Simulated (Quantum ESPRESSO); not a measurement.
# NaH (Fm-3m): phonons against volume, part 3 of 9

Wanted: mode Grüneisen parameters of NaH and a free-energy fit over volumes.

Quantum ESPRESSO 7.5; DFT PBE+D3(BJ), scalar-relativistic, plane waves, GBRV ultrasoft pseudopotentials.

So far. Step 2 (Probe on a coarse mesh): The start is under -2.0 GPa at this level and looks like an insulator or semiconductor on this mesh. Step 3 (Relaxation): After the last step pw.x solved the final cell once more on a basis chosen for it, which moves the energy without moving the atoms.

**4. Ground state at this cell**

A tight ground state at this cell gives the energy of this member; its pressure is the stress at this cutoff, which can carry an offset from the finite basis.

scf.in

```
 &control
    calculation='scf',
    prefix='x',
    outdir='./tmp',
    pseudo_dir='./pseudo',
    tprnfor=.true.,
    tstress=.true.,
 /
 &system
    ibrav=0,
    nat=2,
    ntyp=2,
    ecutwfc=45.0,
    ecutrho=270.0,
    occupations='fixed',
    nbnd=7,
    vdw_corr='grimme-d3',
    dftd3_version=4,
    dftd3_threebody=.false.,
 /
 &electrons
    conv_thr=1.0d-12,
    mixing_beta=0.7,
    electron_maxstep=100,
 /
ATOMIC_SPECIES
 Na     22.9898  Na.upf
 H       1.0080  H.upf
CELL_PARAMETERS angstrom
     0.000000000    2.361195550    2.361195550
     2.361195550    0.000000000    2.361195550
     2.361195550    2.361195550    0.000000000
ATOMIC_POSITIONS crystal
 Na     0.000000000   0.000000000   0.000000000
 H      0.500000000   0.500000000   0.500000000
K_POINTS automatic
 8 8 8 0 0 0
```

Run with:

```bash
> OMP_NUM_THREADS=1 mpirun -n 8 pw.x -nk 8 -in scf.in > scf.out
```

The log of the run:

```text
[banner, memory and clock lines left out]
Program PWSCF v.7.5

     Message from routine setup:
     using ibrav=0 with symmetry is DISCOURAGED, use correct ibrav instead

     G-vector sticks info

     bravais-lattice index     =            0
     lattice parameter (alat)  =       6.3102  a.u.
     unit-cell volume          =     177.6734 (a.u.)^3
     number of atoms/cell      =            2
     number of atomic types    =            2
     number of electrons       =        10.00
     number of Kohn-Sham states=            7
     kinetic-energy cutoff     =      45.0000  Ry
     charge density cutoff     =     270.0000  Ry
     scf convergence threshold =      1.0E-12
     mixing beta               =       0.7000
     number of iterations used =            8  plain     mixing
     Exchange-correlation=  SLA  PW   PBX  PBC
                           (   1   4   3   4   0   0   0)

     celldm(1)=   6.310239  celldm(2)=   0.000000  celldm(3)=   0.000000
     celldm(4)=   0.000000  celldm(5)=   0.000000  celldm(6)=   0.000000

     crystal axes: (cart. coord. in units of alat)
               a(1) = (   0.000000   0.707107   0.707107 )
               a(2) = (   0.707107   0.000000   0.707107 )
               a(3) = (   0.707107   0.707107   0.000000 )

     reciprocal axes: (cart. coord. in units 2 pi/alat)
               b(1) = ( -0.707107  0.707107  0.707107 )
               b(2) = (  0.707107 -0.707107  0.707107 )
               b(3) = (  0.707107  0.707107 -0.707107 )

     PseudoPot. # 1 for Na read from file:
     ./pseudo/Na.upf
     Pseudo is Ultrasoft, Zval =  9.0
     Using radial grid of  819 points,  5 beta functions with:
                l(1) =   0
                l(2) =   0
                l(3) =   1
                l(4) =   1
                l(5) =   2
     Q(r) pseudized with  8 coefficients,  rinner =    1.250   1.250   1.250
                                                       1.250   1.250

     PseudoPot. # 2 for H  read from file:
     ./pseudo/H.upf
     Pseudo is Ultrasoft, Zval =  1.0
     Using radial grid of  615 points,  2 beta functions with:
                l(1) =   0
                l(2) =   0
     Q(r) pseudized with  8 coefficients,  rinner =    0.700

     atomic species   valence    mass     pseudopotential
     Na                9.00    22.98980     Na( 1.00)
     H                 1.00     1.00800     H ( 1.00)

     48 Sym. Ops., with inversion, found

   Cartesian axes

     site n.     atom                  positions (alat units)
         1        Na     tau(   1) = (   0.0000000   0.0000000   0.0000000  )
         2        H      tau(   2) = (   0.7071068   0.7071068   0.7071068  )

     DFT-D3 Dispersion Correction (no 3-body):
       Reference C6 values for interpolation:

         atom   Coordination number   C6
         H          0.912             6.05
         H          0.000            15.18
         Na         0.000          3216.06
         Na         0.968           372.21

       Values used:

         atom   Coordination number  R0_AB[au]  C6      C8
         Na        13.077            3.504    372.21  48432.19
         H          2.336            2.062      6.05     73.18

         Molecular C6 ( Ry / a.u.^6 ) =       461.29

     number of k points=    29
                       cart. coord. in units 2pi/alat
        k(    1) = (   0.0000000   0.0000000   0.0000000), wk =   0.0039062
        k(    2) = (   0.0883883   0.0883883  -0.0883883), wk =   0.0312500
        k(    3) = (   0.1767767   0.1767767  -0.1767767), wk =   0.0312500
        k(    4) = (   0.2651650   0.2651650  -0.2651650), wk =   0.0312500
        k(    5) = (  -0.3535534  -0.3535534   0.3535534), wk =   0.0156250
        k(    6) = (   0.1767767   0.0000000   0.0000000), wk =   0.0234375
        k(    7) = (   0.2651650   0.0883883  -0.0883883), wk =   0.0937500
        k(    8) = (   0.3535534   0.1767767  -0.1767767), wk =   0.0937500
        k(    9) = (  -0.2651650  -0.4419417   0.4419417), wk =   0.0937500
        k(   10) = (  -0.1767767  -0.3535534   0.3535534), wk =   0.0937500
        k(   11) = (  -0.0883883  -0.2651650   0.2651650), wk =   0.0937500
        k(   12) = (   0.0000000  -0.1767767   0.1767767), wk =   0.0468750
        k(   13) = (   0.3535534   0.0000000   0.0000000), wk =   0.0234375
        k(   14) = (   0.4419417   0.0883883  -0.0883883), wk =   0.0937500
        k(   15) = (  -0.1767767  -0.5303301   0.5303301), wk =   0.0937500
        k(   16) = (  -0.0883883  -0.4419417   0.4419417), wk =   0.0937500
[...]
k(   22) = (   0.3535534   0.1767767   0.0000000), wk =   0.0937500
        k(   23) = (  -0.2651650  -0.4419417   0.6187184), wk =   0.1875000
        k(   24) = (  -0.1767767  -0.3535534   0.5303301), wk =   0.0937500
        k(   25) = (  -0.1767767  -0.5303301   0.7071068), wk =   0.0937500
        k(   26) = (  -0.0883883  -0.4419417   0.6187184), wk =   0.1875000
        k(   27) = (   0.0000000  -0.3535534   0.5303301), wk =   0.0937500
        k(   28) = (  -0.7071068   0.1767767  -0.0000000), wk =   0.0468750
        k(   29) = (  -0.7071068   0.3535534   0.0000000), wk =   0.0234375

     Dense  grid:    13371 G-vectors     FFT dimensions: (  36,  36,  36)

     Smooth grid:     7343 G-vectors     FFT dimensions: (  27,  27,  27)

     Initial potential from superposition of free atoms

     starting charge       9.9937, renormalised to      10.0000
     Starting wfcs are    6 randomized atomic wfcs +    1 random wfcs

     per-process dynamical memory:    21.2 Mb

     Self-consistent Calculation

     iteration #  1     ecut=    45.00 Ry     beta= 0.70
     Davidson diagonalization with overlap
     ethr =  1.00E-02,  avg # of iterations =  4.4

     Threshold (ethr) on eigenvalues was too large:
     Diagonalizing with lowered threshold

     Davidson diagonalization with overlap
     ethr =  9.26E-04,  avg # of iterations =  1.0

     total energy              =     -96.54854559 Ry
     estimated scf accuracy    <       0.09206104 Ry

     iteration #  2     ecut=    45.00 Ry     beta= 0.70
     Davidson diagonalization with overlap
     ethr =  9.21E-04,  avg # of iterations =  1.9

     total energy              =     -96.56185703 Ry
     estimated scf accuracy    <       0.00144579 Ry

     iteration #  3     ecut=    45.00 Ry     beta= 0.70
     Davidson diagonalization with overlap
     ethr =  1.45E-05,  avg # of iterations =  3.0

     total energy              =     -96.56220912 Ry
     estimated scf accuracy    <       0.00008765 Ry

     iteration #  4     ecut=    45.00 Ry     beta= 0.70
     Davidson diagonalization with overlap
     ethr =  8.76E-07,  avg # of iterations =  2.7

     total energy              =     -96.56223171 Ry
     estimated scf accuracy    <       0.00000872 Ry

     iteration #  5     ecut=    45.00 Ry     beta= 0.70
     Davidson diagonalization with overlap
     ethr =  8.72E-08,  avg # of iterations =  2.3

     total energy              =     -96.56223320 Ry
     estimated scf accuracy    <       0.00000007 Ry

     iteration #  6     ecut=    45.00 Ry     beta= 0.70
     Davidson diagonalization with overlap
     ethr =  7.43E-10,  avg # of iterations =  2.0

     total energy              =     -96.56223323 Ry
     estimated scf accuracy    <          2.8E-09 Ry

     iteration #  7     ecut=    45.00 Ry     beta= 0.70
     Davidson diagonalization with overlap
     ethr =  2.84E-11,  avg # of iterations =  2.0

     total energy              =     -96.56223323 Ry
     estimated scf accuracy    <          4.6E-11 Ry

     iteration #  8     ecut=    45.00 Ry     beta= 0.70
     Davidson diagonalization with overlap
     ethr =  4.63E-13,  avg # of iterations =  1.5

     total energy              =     -96.56223323 Ry
     estimated scf accuracy    <          2.3E-12 Ry

     iteration #  9     ecut=    45.00 Ry     beta= 0.70
     Davidson diagonalization with overlap
     ethr =  1.00E-13,  avg # of iterations =  1.7

     End of self-consistent calculation

          k = 0.0000 0.0000 0.0000 (   893 PWs)   bands (ev):

   -49.1367 -21.0126 -21.0126 -21.0126  -2.8234  12.0327  17.1145

          k = 0.0884 0.0884-0.0884 (   914 PWs)   bands (ev):

   -49.1353 -21.0302 -21.0147 -21.0147  -2.5404  11.0641  14.4707

          k = 0.1768 0.1768-0.1768 (   911 PWs)   bands (ev):

   -49.1321 -21.0723 -21.0196 -21.0196  -1.7362   8.5494  13.0161

          k = 0.2652 0.2652-0.2652 (   911 PWs)   bands (ev):

   -49.1288 -21.1138 -21.0245 -21.0245  -0.6078   6.0508  12.4435

          k =-0.3536-0.3536 0.3536 (   912 PWs)   bands (ev):

   -49.1275 -21.1308 -21.0265 -21.0265   0.0966   4.8658  12.2824

          k = 0.1768 0.0000 0.0000 (   909 PWs)   bands (ev):

   -49.1349 -21.0298 -21.0184 -21.0184  -2.4485  10.9579  15.0099

          k = 0.2652 0.0884-0.0884 (   907 PWs)   bands (ev):

   -49.1323 -21.0606 -21.0245 -21.0228  -1.8240   9.3107  12.4887

          k = 0.3536 0.1768-0.1768 (   908 PWs)   bands (ev):

   -49.1290 -21.0996 -21.0297 -21.0295  -0.7981   6.9497  11.2729

          k =-0.2652-0.4419 0.4419 (   903 PWs)   bands (ev):

   -49.1271 -21.1227 -21.0365 -21.0303   0.1454   5.2832  10.7190

          k =-0.1768-0.3536 0.3536 (   908 PWs)   bands (ev):

   -49.1275 -21.1173 -21.0388 -21.0266  -0.0955   5.6840  10.5797

          k =-0.0884-0.2652 0.2652 (   903 PWs)   bands (ev):

   -49.1301 -21.0870 -21.0347 -21.0205  -1.1663   7.7502  10.9572

          k = 0.0000-0.1768 0.1768 (   915 PWs)   bands (ev):

   -49.1334 -21.0509 -21.0247 -21.0155  -2.0852   9.9112  12.4135

          k = 0.3536 0.0000 0.0000 (   902 PWs)   bands (ev):

   -49.1306 -21.0686 -21.0324 -21.0324  -1.4101   8.8290  12.9594

          k = 0.4419 0.0884-0.0884 (   902 PWs)   bands (ev):

   -49.1280 -21.0925 -21.0417 -21.0385  -0.5846   7.4966  10.6492

          k =-0.1768-0.5303 0.5303 (   908 PWs)   bands (ev):

   -49.1260 -21.1076 -21.0560 -21.0394   0.3287   6.2149   9.0380

          k =-0.0884-0.4419 0.4419 (   905 PWs)   bands (ev):

   -49.1258 -21.1051 -21.0671 -21.0345   0.5153   6.0841   8.2592

          k = 0.0000-0.3536 0.3536 (   907 PWs)   bands (ev):

[...]
k = 0.5303-0.0000 0.0000 (   910 PWs)   bands (ev):

[...]
k =-0.0884-0.6187 0.6187 (   911 PWs)   bands (ev):

[...]
k = 0.0000-0.5303 0.5303 (   902 PWs)   bands (ev):

[...]
k =-0.7071 0.0000 0.0000 (   934 PWs)   bands (ev):

[...]
k = 0.3536 0.1768 0.0000 (   904 PWs)   bands (ev):

   -49.1297 -21.0817 -21.0400 -21.0262  -1.0902   8.1770  10.5285

          k =-0.2652-0.4419 0.6187 (   903 PWs)   bands (ev):

   -49.1271 -21.1033 -21.0520 -21.0325  -0.0958   6.5900   9.3473

          k =-0.1768-0.3536 0.5303 (   890 PWs)   bands (ev):

   -49.1260 -21.1125 -21.0557 -21.0359   0.4840   5.6845   9.0876

          k =-0.1768-0.5303 0.7071 (   903 PWs)   bands (ev):

   -49.1260 -21.1022 -21.0553 -21.0442   0.1890   6.7503   9.4060

          k =-0.0884-0.4419 0.6187 (   907 PWs)   bands (ev):

   -49.1249 -21.0992 -21.0721 -21.0469   0.7871   6.4838   7.9678

          k = 0.0000-0.3536 0.5303 (   903 PWs)   bands (ev):

   -49.1254 -21.0946 -21.0770 -21.0408   0.6269   6.7709   7.5669

          k =-0.7071 0.1768-0.0000 (   916 PWs)   bands (ev):

   -49.1245 -21.1079 -21.0617 -21.0536   0.8883   6.1220  10.5748

          k =-0.7071 0.3536 0.0000 (   892 PWs)   bands (ev):

   -49.1245 -21.0847 -21.0847 -21.0549   0.9875   7.2031   7.2031

     highest occupied, lowest unoccupied level (ev):     0.9875    4.8658

!    total energy              =     -96.56223323 Ry
     estimated scf accuracy    <          2.1E-13 Ry

     The total energy is the sum of the following terms:
     one-electron contribution =     -77.30098290 Ry
     hartree contribution      =      40.18739516 Ry
     xc contribution           =     -15.09919359 Ry
     ewald contribution        =     -44.32684188 Ry
     DFT-D3 Dispersion         =      -0.02261002 Ry

     convergence has been achieved in   9 iterations

     Forces acting on atoms (cartesian axes, Ry/au):

     atom    1 type  1   force =     0.00000000   -0.00000000   -0.00000000
     atom    2 type  2   force =     0.00000000    0.00000000    0.00000000

     Total force =     0.000000     Total SCF correction =     0.000000

     Computing stress (Cartesian axis) and pressure

          total   stress  (Ry/bohr**3)                   (kbar)     P=       -0.04
  -0.00000028   0.00000000  -0.00000000           -0.04        0.00       -0.00
   0.00000000  -0.00000028   0.00000000            0.00       -0.04        0.00
  -0.00000000   0.00000000  -0.00000028           -0.00        0.00       -0.04

     XML data file, charge density, pseudopotentials, collected wavefunctions
```

Elapsed: 2.4 s, on 8 MPI ranks of Intel Xeon at 2.70GHz, shared host; 16 s of CPU time.

On a basis chosen for the relaxed cell the pressure is -0.004 GPa, small enough for phonons.

**5. Ph1.000 field d3hess**

d3hess.in

```
 &input
    prefix='x',
    outdir='./tmp',
    step=0.001,
 /
```

Run with:

```bash
> d3hess.x -in d3hess.in > d3hess.out
```

The log of the run:

```text
[banner, memory and clock lines left out]
Program d3hess v.7.5

     ./tmp/x.save/

     IMPORTANT: XC functional enforced from input :
     Exchange-correlation= PBE
                           (   1   4   3   4   0   0   0)
     Any further DFT definition will be discarded
     Please, verify this is what you really want

     G-vector sticks info

     Differentiation step:           0.001000000000
     DFT-D3 version:    4
     DFT-D3 threebody: F
     Using a general (and memory consuming) algorithm for any q

 |G(force)| =   2.7669100747331503E-003  supercell gradient
 |G(force)| =   6.0849498245378456E-009  supercell gradient for atoms in the unit cell
 |G(force)| =   6.0849498245378456E-009  unit cell gradient

     Number of images for CN:    8   8   8

     Number of images for VdW:   19  19  19

     DFT-D3 dispersion forces in the unit cell:
     atom    1 type  1   force =    -0.00000000   -0.00000000   -0.00000000
     atom    2 type  2   force =     0.00000000    0.00000000    0.00000000

     Number of cells replicated along each semiaxis:   19  19  19

     Number of cells used for Hessian allocations:   19  19  19
     Number of cells in the supercell (Hessian):     59319
     Number of atoms in the supercell (Hessian):    118638
     Hessian allocation dimensions:   2135484

     Three body terms in DFT-D3 disabled for Hessian calculation
     Displacement step:    1   1  -1

 |G(force)| =   5.7121612905592254E-003  supercell gradient
 |G(force)| =   8.4817349393300327E-008  supercell gradient for atoms in the unit cell
 |G(force)| =   8.4817349393300327E-008  unit cell gradient
     Displacement step:    1   1   1

 |G(force)| =   5.7120934074046635E-003  supercell gradient
 |G(force)| =   7.6713500649779614E-008  supercell gradient for atoms in the unit cell
 |G(force)| =   7.6713500649779614E-008  unit cell gradient
 |H(unit cell)| =   1.5747433530838802E-007
     Displacement step:    1   2  -1

 |G(force)| =   5.7121612905592593E-003  supercell gradient
 |G(force)| =   8.4817349392805342E-008  supercell gradient for atoms in the unit cell
 |G(force)| =   8.4817349392805342E-008  unit cell gradient
     Displacement step:    1   2   1

 |G(force)| =   5.7120934074046687E-003  supercell gradient
 |G(force)| =   7.6713500650883470E-008  supercell gradient for atoms in the unit cell
 |G(force)| =   7.6713500650883470E-008  unit cell gradient
 |H(unit cell)| =   1.5747433531047458E-007
     Displacement step:    1   3  -1

 |G(force)| =   5.7121612905591257E-003  supercell gradient
 |G(force)| =   8.4817349393681809E-008  supercell gradient for atoms in the unit cell
 |G(force)| =   8.4817349393681809E-008  unit cell gradient
     Displacement step:    1   3   1

 |G(force)| =   5.7120934074046696E-003  supercell gradient
 |G(force)| =   7.6713500650885257E-008  supercell gradient for atoms in the unit cell
 |G(force)| =   7.6713500650885257E-008  unit cell gradient
 |H(unit cell)| =   1.5747433530933251E-007
     Displacement step:    2   1  -1

 |G(force)| =   2.7669855132784220E-003  supercell gradient
 |G(force)| =   5.6369931271549825E-008  supercell gradient for atoms in the unit cell
 |G(force)| =   5.6369931271549825E-008  unit cell gradient
     Displacement step:    2   1   1

 |G(force)| =   2.7669952370886560E-003  supercell gradient
 |G(force)| =   6.4473779987633936E-008  supercell gradient for atoms in the unit cell
 |G(force)| =   6.4473779987633936E-008  unit cell gradient
 |H(unit cell)| =   1.1678719652220989E-007
     Displacement step:    2   2  -1

 |G(force)| =   2.7669855132784046E-003  supercell gradient
 |G(force)| =   5.6369931271649146E-008  supercell gradient for atoms in the unit cell
 |G(force)| =   5.6369931271649146E-008  unit cell gradient
     Displacement step:    2   2   1

 |G(force)| =   2.7669952370886317E-003  supercell gradient
 |G(force)| =   6.4473779986795889E-008  supercell gradient for atoms in the unit cell
 |G(force)| =   6.4473779986795889E-008  unit cell gradient
 |H(unit cell)| =   1.1678719652374097E-007
     Displacement step:    2   3  -1

 |G(force)| =   2.7669855132783968E-003  supercell gradient
 |G(force)| =   5.6369931271703892E-008  supercell gradient for atoms in the unit cell
 |G(force)| =   5.6369931271703892E-008  unit cell gradient
     Displacement step:    2   3   1

 |G(force)| =   2.7669952370885818E-003  supercell gradient
 |G(force)| =   6.4473779987570170E-008  supercell gradient for atoms in the unit cell
 |G(force)| =   6.4473779987570170E-008  unit cell gradient
 |H(unit cell)| =   1.1678719652333335E-007

     Writing Hessian on file: ./tmp/x.hess

Note: The following floating-point exceptions are signalling: IEEE_UNDERFLOW_FLAG
```

Wall time 2.5 s (1 thread).

[end of part 3 of 9]

[Logs are printed without paths, hosts, clocks, repeated set-up lines and the standing remarks that a program may print on its own settings, such as how far it seeks lower states.]

[Hosts, paths, dates, database ids (printed as entryN), source tags and the programs' standing remarks are cut or masked in the printed files.]

[A step with changed settings may run another functional than the one named; its input shows which.]

[Of the runs on displaced cells, only some may be shown.]
